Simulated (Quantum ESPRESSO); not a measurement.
# Bands by layer and vacuum level of monolayer H-MoS2, part 3 of 5

How far below the vacuum do the levels of monolayer H-MoS2 lie, and where along the normal do they sit?

Quantum ESPRESSO 7.5; DFT, PBEsol, plane waves, ultrasoft GBRV pseudopotentials, scalar-relativistic.

So far, gap on the k-mesh (eV): step 3 (relaxation) 1.62.

### 4. Self-consistent run

The self-consistent run comes first.

Input file scf.in:

```
&control
  calculation = 'scf'
  prefix = 'pes'
  outdir = './tmp'
  pseudo_dir = './pp'
  tprnfor = .true.
/
&system
  ibrav = 0
  nat = 3
  ntyp = 2
  ecutwfc = 40.0
  ecutrho = 200.0
  occupations = 'smearing'
  nbnd = 21
  smearing = 'fd'
  degauss = 0.00147
/
&electrons
  conv_thr = 1.8e-08
  mixing_beta = 0.3
  electron_maxstep = 120
  mixing_mode = 'local-TF'
/
ATOMIC_SPECIES
S 32.0600 s_pbesol_v1.4.uspp.F.UPF
Mo 95.9500 mo_pbesol_v1.uspp.F.UPF
CELL_PARAMETERS angstrom
 3.168999940 0.000000000 0.000000000
 -1.584499970 2.744433170 0.000000000
 0.000000000 0.000000000 18.130295470
ATOMIC_POSITIONS crystal
S 0.666666670 0.333333330 0.585192230
Mo 0.333333330 0.666666670 0.500000000
S 0.666666670 0.333333330 0.414807770
K_POINTS automatic
12 12 1 0 0 0
```

Launch:

```console
OMP_NUM_THREADS=1 mpirun -n 4 pw.x -nk 4 -in scf.in > scf.out
```

Output:

```text
[banner, memory and clock lines left out]
Program PWSCF v.7.5 starts

          URL

     Message from routine setup:
     using ibrav=0 with symmetry is DISCOURAGED, use correct ibrav instead

     G-vector sticks info

     bravais-lattice index     =            0
     lattice parameter (alat)  =       5.9885  a.u.
     unit-cell volume          =    1064.0851 (a.u.)^3
     number of atoms/cell      =            3
     number of atomic types    =            2
     number of electrons       =        26.00
     number of Kohn-Sham states=           21
     kinetic-energy cutoff     =      40.0000  Ry
     charge density cutoff     =     200.0000  Ry
     scf convergence threshold =      1.8E-08
     mixing beta               =       0.3000
     number of iterations used =            8  local-TF  mixing
     Exchange-correlation= SLA  PW   PSX  PSC
                           (   1   4  10   8   0   0   0)

     celldm(1)=   5.988542  celldm(2)=   0.000000  celldm(3)=   0.000000
     celldm(4)=   0.000000  celldm(5)=   0.000000  celldm(6)=   0.000000

     crystal axes: (cart. coord. in units of alat)
               a(1) = (   1.000000   0.000000   0.000000 )
               a(2) = (  -0.500000   0.866025   0.000000 )
               a(3) = (   0.000000   0.000000   5.721141 )

     reciprocal axes: (cart. coord. in units 2 pi/alat)
               b(1) = (  1.000000  0.577351 -0.000000 )
               b(2) = (  0.000000  1.154701  0.000000 )
               b(3) = (  0.000000 -0.000000  0.174790 )

     PseudoPot. # 1 for S  read from file:
     ./pp/s_pbesol_v1.4.uspp.F.UPF
     Pseudo is Ultrasoft + core correction, Zval =  6.0
     Generated by new atomic code, or converted to UPF format
     Using radial grid of  907 points,  6 beta functions with:
                l(1) =   0
                l(2) =   0
                l(3) =   1
                l(4) =   1
                l(5) =   2
                l(6) =   2
     Q(r) pseudized with  8 coefficients,  rinner =    1.300   1.300   1.300
                                                       1.300   1.300

     PseudoPot. # 2 for Mo read from file:
     ./pp/mo_pbesol_v1.uspp.F.UPF
     Pseudo is Ultrasoft + core correction, Zval = 14.0
     Generated by new atomic code, or converted to UPF format
     Using radial grid of  889 points,  6 beta functions with:
                l(1) =   0
                l(2) =   0
                l(3) =   1
                l(4) =   1
                l(5) =   2
                l(6) =   2
     Q(r) pseudized with  6 coefficients,  rinner =    1.000   1.000   1.000
                                                       1.000   1.000

     atomic species   valence    mass     pseudopotential
     S                 6.00    32.06000     S ( 1.00)
     Mo               14.00    95.95000     Mo( 1.00)

     12 Sym. Ops. (no inversion) found

   Cartesian axes

     site n.     atom                  positions (alat units)
         1        S      tau(   1) = (   0.5000000   0.2886750   3.3479673  )
         2        Mo     tau(   2) = (  -0.0000000   0.5773500   2.8605705  )
         3        S      tau(   3) = (   0.5000000   0.2886750   2.3731737  )

     number of k points=    19  Fermi-Dirac smearing, width (Ry)=  0.0015
                       cart. coord. in units 2pi/alat
        k(    1) = (   0.0000000   0.0000000   0.0000000), wk =   0.0138889
        k(    2) = (   0.0000000   0.0962251   0.0000000), wk =   0.0833333
        k(    3) = (   0.0000000   0.1924502   0.0000000), wk =   0.0833333
        k(    4) = (   0.0000000   0.2886753   0.0000000), wk =   0.0833333
        k(    5) = (   0.0000000   0.3849004   0.0000000), wk =   0.0833333
        k(    6) = (   0.0000000   0.4811254   0.0000000), wk =   0.0833333
        k(    7) = (   0.0000000  -0.5773505   0.0000000), wk =   0.0416667
        k(    8) = (   0.0833333   0.1443376   0.0000000), wk =   0.0833333
        k(    9) = (   0.0833333   0.2405627   0.0000000), wk =   0.1666667
        k(   10) = (   0.0833333   0.3367878   0.0000000), wk =   0.1666667
        k(   11) = (   0.0833333   0.4330129   0.0000000), wk =   0.1666667
        k(   12) = (   0.0833333   0.5292380   0.0000000), wk =   0.1666667
        k(   13) = (   0.1666667   0.2886753   0.0000000), wk =   0.0833333
        k(   14) = (   0.1666667   0.3849004   0.0000000), wk =   0.1666667
        k(   15) = (   0.1666667   0.4811254   0.0000000), wk =   0.1666667
        k(   16) = (   0.1666667   0.5773505   0.0000000), wk =   0.0833333
        k(   17) = (   0.2500000   0.4330129   0.0000000), wk =   0.0833333
        k(   18) = (   0.2500000   0.5292380   0.0000000), wk =   0.1666667
        k(   19) = (   0.3333333   0.5773505   0.0000000), wk =   0.0277778

     Dense  grid:    50933 G-vectors     FFT dimensions: (  27,  27, 160)

     Smooth grid:    36161 G-vectors     FFT dimensions: (  25,  25, 144)

     Initial potential from superposition of free atoms

     starting charge      25.9990, renormalised to      26.0000

     negative rho (up, down):  2.451E-03 0.000E+00
     Starting wfcs are   21 randomized atomic wfcs

     per-process dynamical memory:    43.3 Mb

     Self-consistent Calculation

     iteration #  1     ecut=    40.00 Ry     beta= 0.30
     Davidson diagonalization with overlap
     ethr =  1.00E-02,  avg # of iterations =  7.2

     Threshold (ethr) on eigenvalues was too large:
     Diagonalizing with lowered threshold

     Davidson diagonalization with overlap
     ethr =  4.01E-04,  avg # of iterations =  4.2

     negative rho (up, down):  1.431E-03 0.000E+00

     total energy              =    -187.59612982 Ry
     estimated scf accuracy    <       0.12011500 Ry

     iteration #  2     ecut=    40.00 Ry     beta= 0.30
     Davidson diagonalization with overlap
     ethr =  4.62E-04,  avg # of iterations =  1.0

     negative rho (up, down):  2.393E-04 0.000E+00

     total energy              =    -187.55817365 Ry
     estimated scf accuracy    <       0.08587863 Ry

     iteration #  3     ecut=    40.00 Ry     beta= 0.30
     Davidson diagonalization with overlap
     ethr =  3.30E-04,  avg # of iterations =  2.7

     negative rho (up, down):  2.264E-04 0.000E+00

     total energy              =    -187.57374317 Ry
     estimated scf accuracy    <       0.00932799 Ry

     iteration #  4     ecut=    40.00 Ry     beta= 0.30
     Davidson diagonalization with overlap
     ethr =  3.59E-05,  avg # of iterations =  5.1

     negative rho (up, down):  1.720E-04 0.000E+00

     total energy              =    -187.57367917 Ry
[...]
estimated scf accuracy    <       0.00155767 Ry

     iteration #  7     ecut=    40.00 Ry     beta= 0.30
     Davidson diagonalization with overlap
     ethr =  5.99E-06,  avg # of iterations =  3.8

     negative rho (up, down):  1.831E-03 0.000E+00

     total energy              =    -187.57281631 Ry
     estimated scf accuracy    <       0.00085160 Ry

     iteration #  8     ecut=    40.00 Ry     beta= 0.30
     Davidson diagonalization with overlap
     ethr =  3.28E-06,  avg # of iterations =  7.3

     negative rho (up, down):  2.773E-03 0.000E+00

     total energy              =    -187.57292364 Ry
     estimated scf accuracy    <       0.00041458 Ry

     iteration #  9     ecut=    40.00 Ry     beta= 0.30
     Davidson diagonalization with overlap
     ethr =  1.59E-06,  avg # of iterations =  3.9

     negative rho (up, down):  3.212E-03 0.000E+00

     total energy              =    -187.57297812 Ry
     estimated scf accuracy    <       0.00018329 Ry

     iteration # 10     ecut=    40.00 Ry     beta= 0.30
     Davidson diagonalization with overlap
     ethr =  7.05E-07,  avg # of iterations =  4.4

     negative rho (up, down):  2.828E-03 0.000E+00

     total energy              =    -187.57301751 Ry
     estimated scf accuracy    <       0.00006651 Ry

     iteration # 11     ecut=    40.00 Ry     beta= 0.30
     Davidson diagonalization with overlap
     ethr =  2.56E-07,  avg # of iterations =  2.0

     negative rho (up, down):  2.643E-03 0.000E+00

     total energy              =    -187.57302423 Ry
     estimated scf accuracy    <       0.00001480 Ry

     iteration # 12     ecut=    40.00 Ry     beta= 0.30
     Davidson diagonalization with overlap
     ethr =  5.69E-08,  avg # of iterations =  2.0

     negative rho (up, down):  2.637E-03 0.000E+00

     total energy              =    -187.57302628 Ry
     estimated scf accuracy    <       0.00000048 Ry

     iteration # 13     ecut=    40.00 Ry     beta= 0.30
     Davidson diagonalization with overlap
     ethr =  1.83E-09,  avg # of iterations =  4.0

     negative rho (up, down):  2.632E-03 0.000E+00

     total energy              =    -187.57302654 Ry
     estimated scf accuracy    <       0.00000010 Ry

     iteration # 14     ecut=    40.00 Ry     beta= 0.30
     Davidson diagonalization with overlap
     ethr =  3.89E-10,  avg # of iterations =  2.9

     negative rho (up, down):  2.611E-03 0.000E+00

     total energy              =    -187.57302654 Ry
     estimated scf accuracy    <       0.00000019 Ry

     iteration # 15     ecut=    40.00 Ry     beta= 0.30
     Davidson diagonalization with overlap
     ethr =  3.89E-10,  avg # of iterations =  2.1

     negative rho (up, down):  2.610E-03 0.000E+00

     End of self-consistent calculation

          k = 0.0000 0.0000 0.0000 (  4449 PWs)   bands (ev):

   -61.2416 -35.4234 -35.1970 -35.1970 -14.6537 -13.2593  -6.2006  -3.1883
    -3.1883  -2.2250  -2.0369  -2.0369  -0.4427   2.3349   2.3349   2.6472
     2.6472   4.5863   4.9933   5.4772   5.9524

          k = 0.0000 0.0962 0.0000 (  4479 PWs)   bands (ev):

   -61.2389 -35.4180 -35.2244 -35.2032 -14.5477 -13.2178  -6.0825  -3.4185
    -3.0773  -2.7748  -2.2036  -1.6414  -0.4974   2.1945   2.3560   2.5234
     2.5240   4.7414   5.1305   5.7642   6.3035

          k = 0.0000 0.1925 0.0000 (  4521 PWs)   bands (ev):

   -61.2316 -35.4032 -35.2987 -35.2201 -14.2467 -13.0999  -5.7884  -3.9393
    -3.4455  -2.7668  -2.5958  -1.5240  -0.7448   1.9019   2.1372   2.2375
     2.9568   5.1581   5.5325   6.2190   7.3519

          k = 0.0000 0.2887 0.0000 (  4526 PWs)   bands (ev):

   -61.2215 -35.3987 -35.3830 -35.2431 -13.8014 -12.9269  -5.5919  -4.3579
    -4.1154  -3.0348  -2.3286  -1.7601  -1.2037   1.7627   1.9503   2.4744
     3.4066   5.8088   6.1674   6.7694   8.0278

          k = 0.0000 0.3849 0.0000 (  4514 PWs)   bands (ev):

   -61.2114 -35.4972 -35.3626 -35.2659 -13.3021 -12.7369  -5.8439  -4.7264
    -4.4265  -3.4038  -2.0591  -1.8848  -1.4754   1.7888   1.9234   2.9751
     3.7344   6.6023   6.9044   7.2798   7.5489

          k = 0.0000 0.4811 0.0000 (  4548 PWs)   bands (ev):

   -61.2039 -35.5683 -35.3477 -35.2826 -12.8868 -12.5844  -6.2087  -5.1698
    -4.5329  -3.6432  -2.2501  -1.5718  -1.3007   1.7764   2.1877   3.3314
     3.9131   6.1625   7.2450   7.4690   8.2230

          k = 0.0000-0.5774 0.0000 (  4552 PWs)   bands (ev):

   -61.2012 -35.5942 -35.3423 -35.2887 -12.7202 -12.5251  -6.3635  -5.3334
    -4.6172  -3.7256  -2.3113  -1.4640  -1.1250   1.8025   2.3368   3.4404
     3.9674   5.6443   7.3463   7.7984   8.5296

          k = 0.0833 0.1443 0.0000 (  4522 PWs)   bands (ev):

   -61.2339 -35.4079 -35.2739 -35.2162 -14.3441 -13.1380  -5.8725  -3.7873
    -3.2209  -2.8744  -2.5882  -1.4282  -0.6491   2.0063   2.0458   2.3039
     2.8770   5.0246   5.4008   6.0999   7.0643

          k = 0.0833 0.2406 0.0000 (  4529 PWs)   bands (ev):

[...]
3.3692   5.5613   5.9246   6.6027   7.8951

          k = 0.0833 0.3368 0.0000 (  4528 PWs)   bands (ev):

[...]
3.7526   6.3177   6.6484   7.2220   8.0426

          k = 0.0833 0.4330 0.0000 (  4549 PWs)   bands (ev):

[...]
3.8968   6.7508   7.3591   7.3609   7.9960

          k = 0.0833 0.5292 0.0000 (  4559 PWs)   bands (ev):

[...]
3.7860   5.9091   7.7676   7.9867   8.5486

          k = 0.1667 0.2887 0.0000 (  4540 PWs)   bands (ev):

[...]
3.8199   6.2144   6.5530   7.1944   8.5278

          k = 0.1667 0.3849 0.0000 (  4538 PWs)   bands (ev):

[...]
4.0558   7.0053   7.3444   7.6697   8.0248

          k = 0.1667 0.4811 0.0000 (  4574 PWs)   bands (ev):

[...]
4.0630   6.5431   8.0958   8.1255   8.7728

          k = 0.1667 0.5774 0.0000 (  4582 PWs)   bands (ev):

   -61.1989 -35.5620 -35.3510 -35.3376 -12.5957 -12.4490  -5.9636  -5.6645
    -4.4960  -3.6554  -2.8646  -2.3222  -0.8233   1.6837   2.6361   3.0994
     4.0084   6.0625   8.6472   8.6768   8.9421

          k = 0.2500 0.4330 0.0000 (  4560 PWs)   bands (ev):

   -61.2012 -35.5214 -35.3644 -35.3423 -12.7482 -12.4997  -5.7062  -5.5119
    -4.1118  -3.7431  -3.4566  -2.0663  -1.0329   1.7452   2.3960   2.6775
     4.2431   7.0663   7.8464   8.1389   8.5074

          k = 0.2500 0.5292 0.0000 (  4592 PWs)   bands (ev):

   -61.1975 -35.5265 -35.4038 -35.3349 -12.5239 -12.4023  -5.8637  -5.5628
    -4.3612  -3.7333  -3.5385  -2.4020  -0.7140   1.4452   2.7367   2.8996
     4.3646   6.5454   7.7127   8.7922   9.3926

          k = 0.3333 0.5774 0.0000 (  4590 PWs)   bands (ev):

   -61.1962 -35.4975 -35.4495 -35.3321 -12.4430 -12.3610  -6.0170  -5.1505
    -4.6445  -4.0641  -3.3736  -2.5903  -0.5130   1.1802   2.6405   3.1778
     4.5258   6.7328   7.1240   9.0893   9.9868

     the Fermi energy is     0.1140 ev

!    total energy              =    -187.57302658 Ry
     estimated scf accuracy    <          1.1E-09 Ry
     smearing contrib. (-TS)   =      -0.00000000 Ry
     internal energy E=F+TS    =    -187.57302658 Ry

     The total energy is F=E-TS. E is the sum of the following terms:
     one-electron contribution =    -976.46392687 Ry
     hartree contribution      =     489.06832161 Ry
     xc contribution           =     -35.99853300 Ry
     ewald contribution        =     335.82111168 Ry

     convergence has been achieved in  15 iterations

     negative rho (up, down):  2.610E-03 0.000E+00

     Forces acting on atoms (cartesian axes, Ry/au):

     atom    1 type  1   force =     0.00000000   -0.00000000    0.00231197
     atom    2 type  2   force =     0.00000000    0.00000000    0.00000000
     atom    3 type  1   force =    -0.00000000   -0.00000000   -0.00231197

     Total force =     0.003270     Total SCF correction =     0.000045

     XML data file, charge density, pseudopotentials, collected wavefunctions

                                        0.00s GPU  (     371 calls)
```

The job ended after 20 s (4 MPI ranks of Arm Neoverse V1, shared host; 80 s of CPU time).

This step gave:

```
free energy  : -2552.0610 eV
Fermi energy : 0.1140 eV
```

### 5. Planar potential and vacuum level

pp.x writes the bare plus Hartree potential and average.x takes its planar mean, whose flat part in the vacuum is the vacuum level.

Input file pp.in:

```
&inputpp
  prefix = 'pes'
  outdir = './tmp'
  filplot = 'v.dat'
  plot_num = 11
/
```

Input file average.in:

```
1
v.dat
1.0
400
3
3.779
```

Launch:

```console
OMP_NUM_THREADS=1 pp.x -in pp.in > pp.out
OMP_NUM_THREADS=1 average.x < average.in > average.out
```

Output:

```text
[banner, memory and clock lines left out]
Program POST-PROC v.7.5 starts

          URL

     ./tmp/pes.save/

     IMPORTANT: XC functional enforced from input :
     Exchange-correlation= PBESOL
                           (   1   4  10   8   0   0   0)
     Any further DFT definition will be discarded
     Please, verify this is what you really want

     G-vector sticks info

     negative rho (up, down):  2.610E-03 0.000E+00

     Calling punch_plot, plot_num =  11
     Writing data to file  v.dat
     Message from routine chdens:
     namelist plot not found or invalid, exiting
```

Wall time 1.9 s (1 MPI rank).

Numbers from this step:

* ionisation potential, upper face: 5.955 eV
* upper vacuum level less the lowest empty level (Kohn–Sham affinity): 4.332 eV
* ionisation potential, lower face: 5.955 eV

From the valence-band maximum. The planar mean, electrostatic potential by z:

z (Å), planar mean, electrostatic potential (eV) and a bar from the least value:
```
      0.0        6.0 ##############################
      0.5        6.0 ##############################
      1.0        6.0 ##############################
      1.5        6.0 ##############################
      2.0        6.0 ##############################
      2.5        6.0 ##############################
      3.0        6.0 ##############################
      3.5        6.0 ##############################
      4.0        6.0 ##############################
      4.5        6.0 ##############################
      5.0        5.9 ##############################
      5.5        5.9 ##############################
      6.0        5.5 ##############################
      6.5        3.9 ############################
      7.0       -3.6 #####################
      7.5      -13.5 ############
      8.0       -7.8 #################
      8.5      -11.3 ##############
      9.0      -26.8 
      9.5      -16.0 ##########
     10.0       -6.2 ###################
     10.5      -13.3 ############
     11.0       -7.1 ##################
     11.5        2.8 ###########################
     12.0        5.3 #############################
     12.5        5.8 ##############################
     13.0        5.9 ##############################
     13.5        5.9 ##############################
     14.0        6.0 ##############################
     14.5        6.0 ##############################
     15.0        6.0 ##############################
     15.5        6.0 ##############################
     16.0        6.0 ##############################
     16.5        6.0 ##############################
     17.0        6.0 ##############################
     17.5        6.0 ##############################
     18.0        6.0 ##############################
```

(Part 3 of 5 ends here.)

[Logs are printed without paths, hosts, clocks, repeated set-up lines and the standing remarks that a program may print on its own settings, such as how far it seeks lower states.]

[Hosts, paths, dates, database ids (printed as entryN), source tags and the programs' standing remarks are cut or masked in the printed files.]

[Maps of the electrostatic potential energy from the unnamed code leave out the sawtooth potential of an applied field or a dipole correction, so their vacuum need not be flat; work functions include it.]
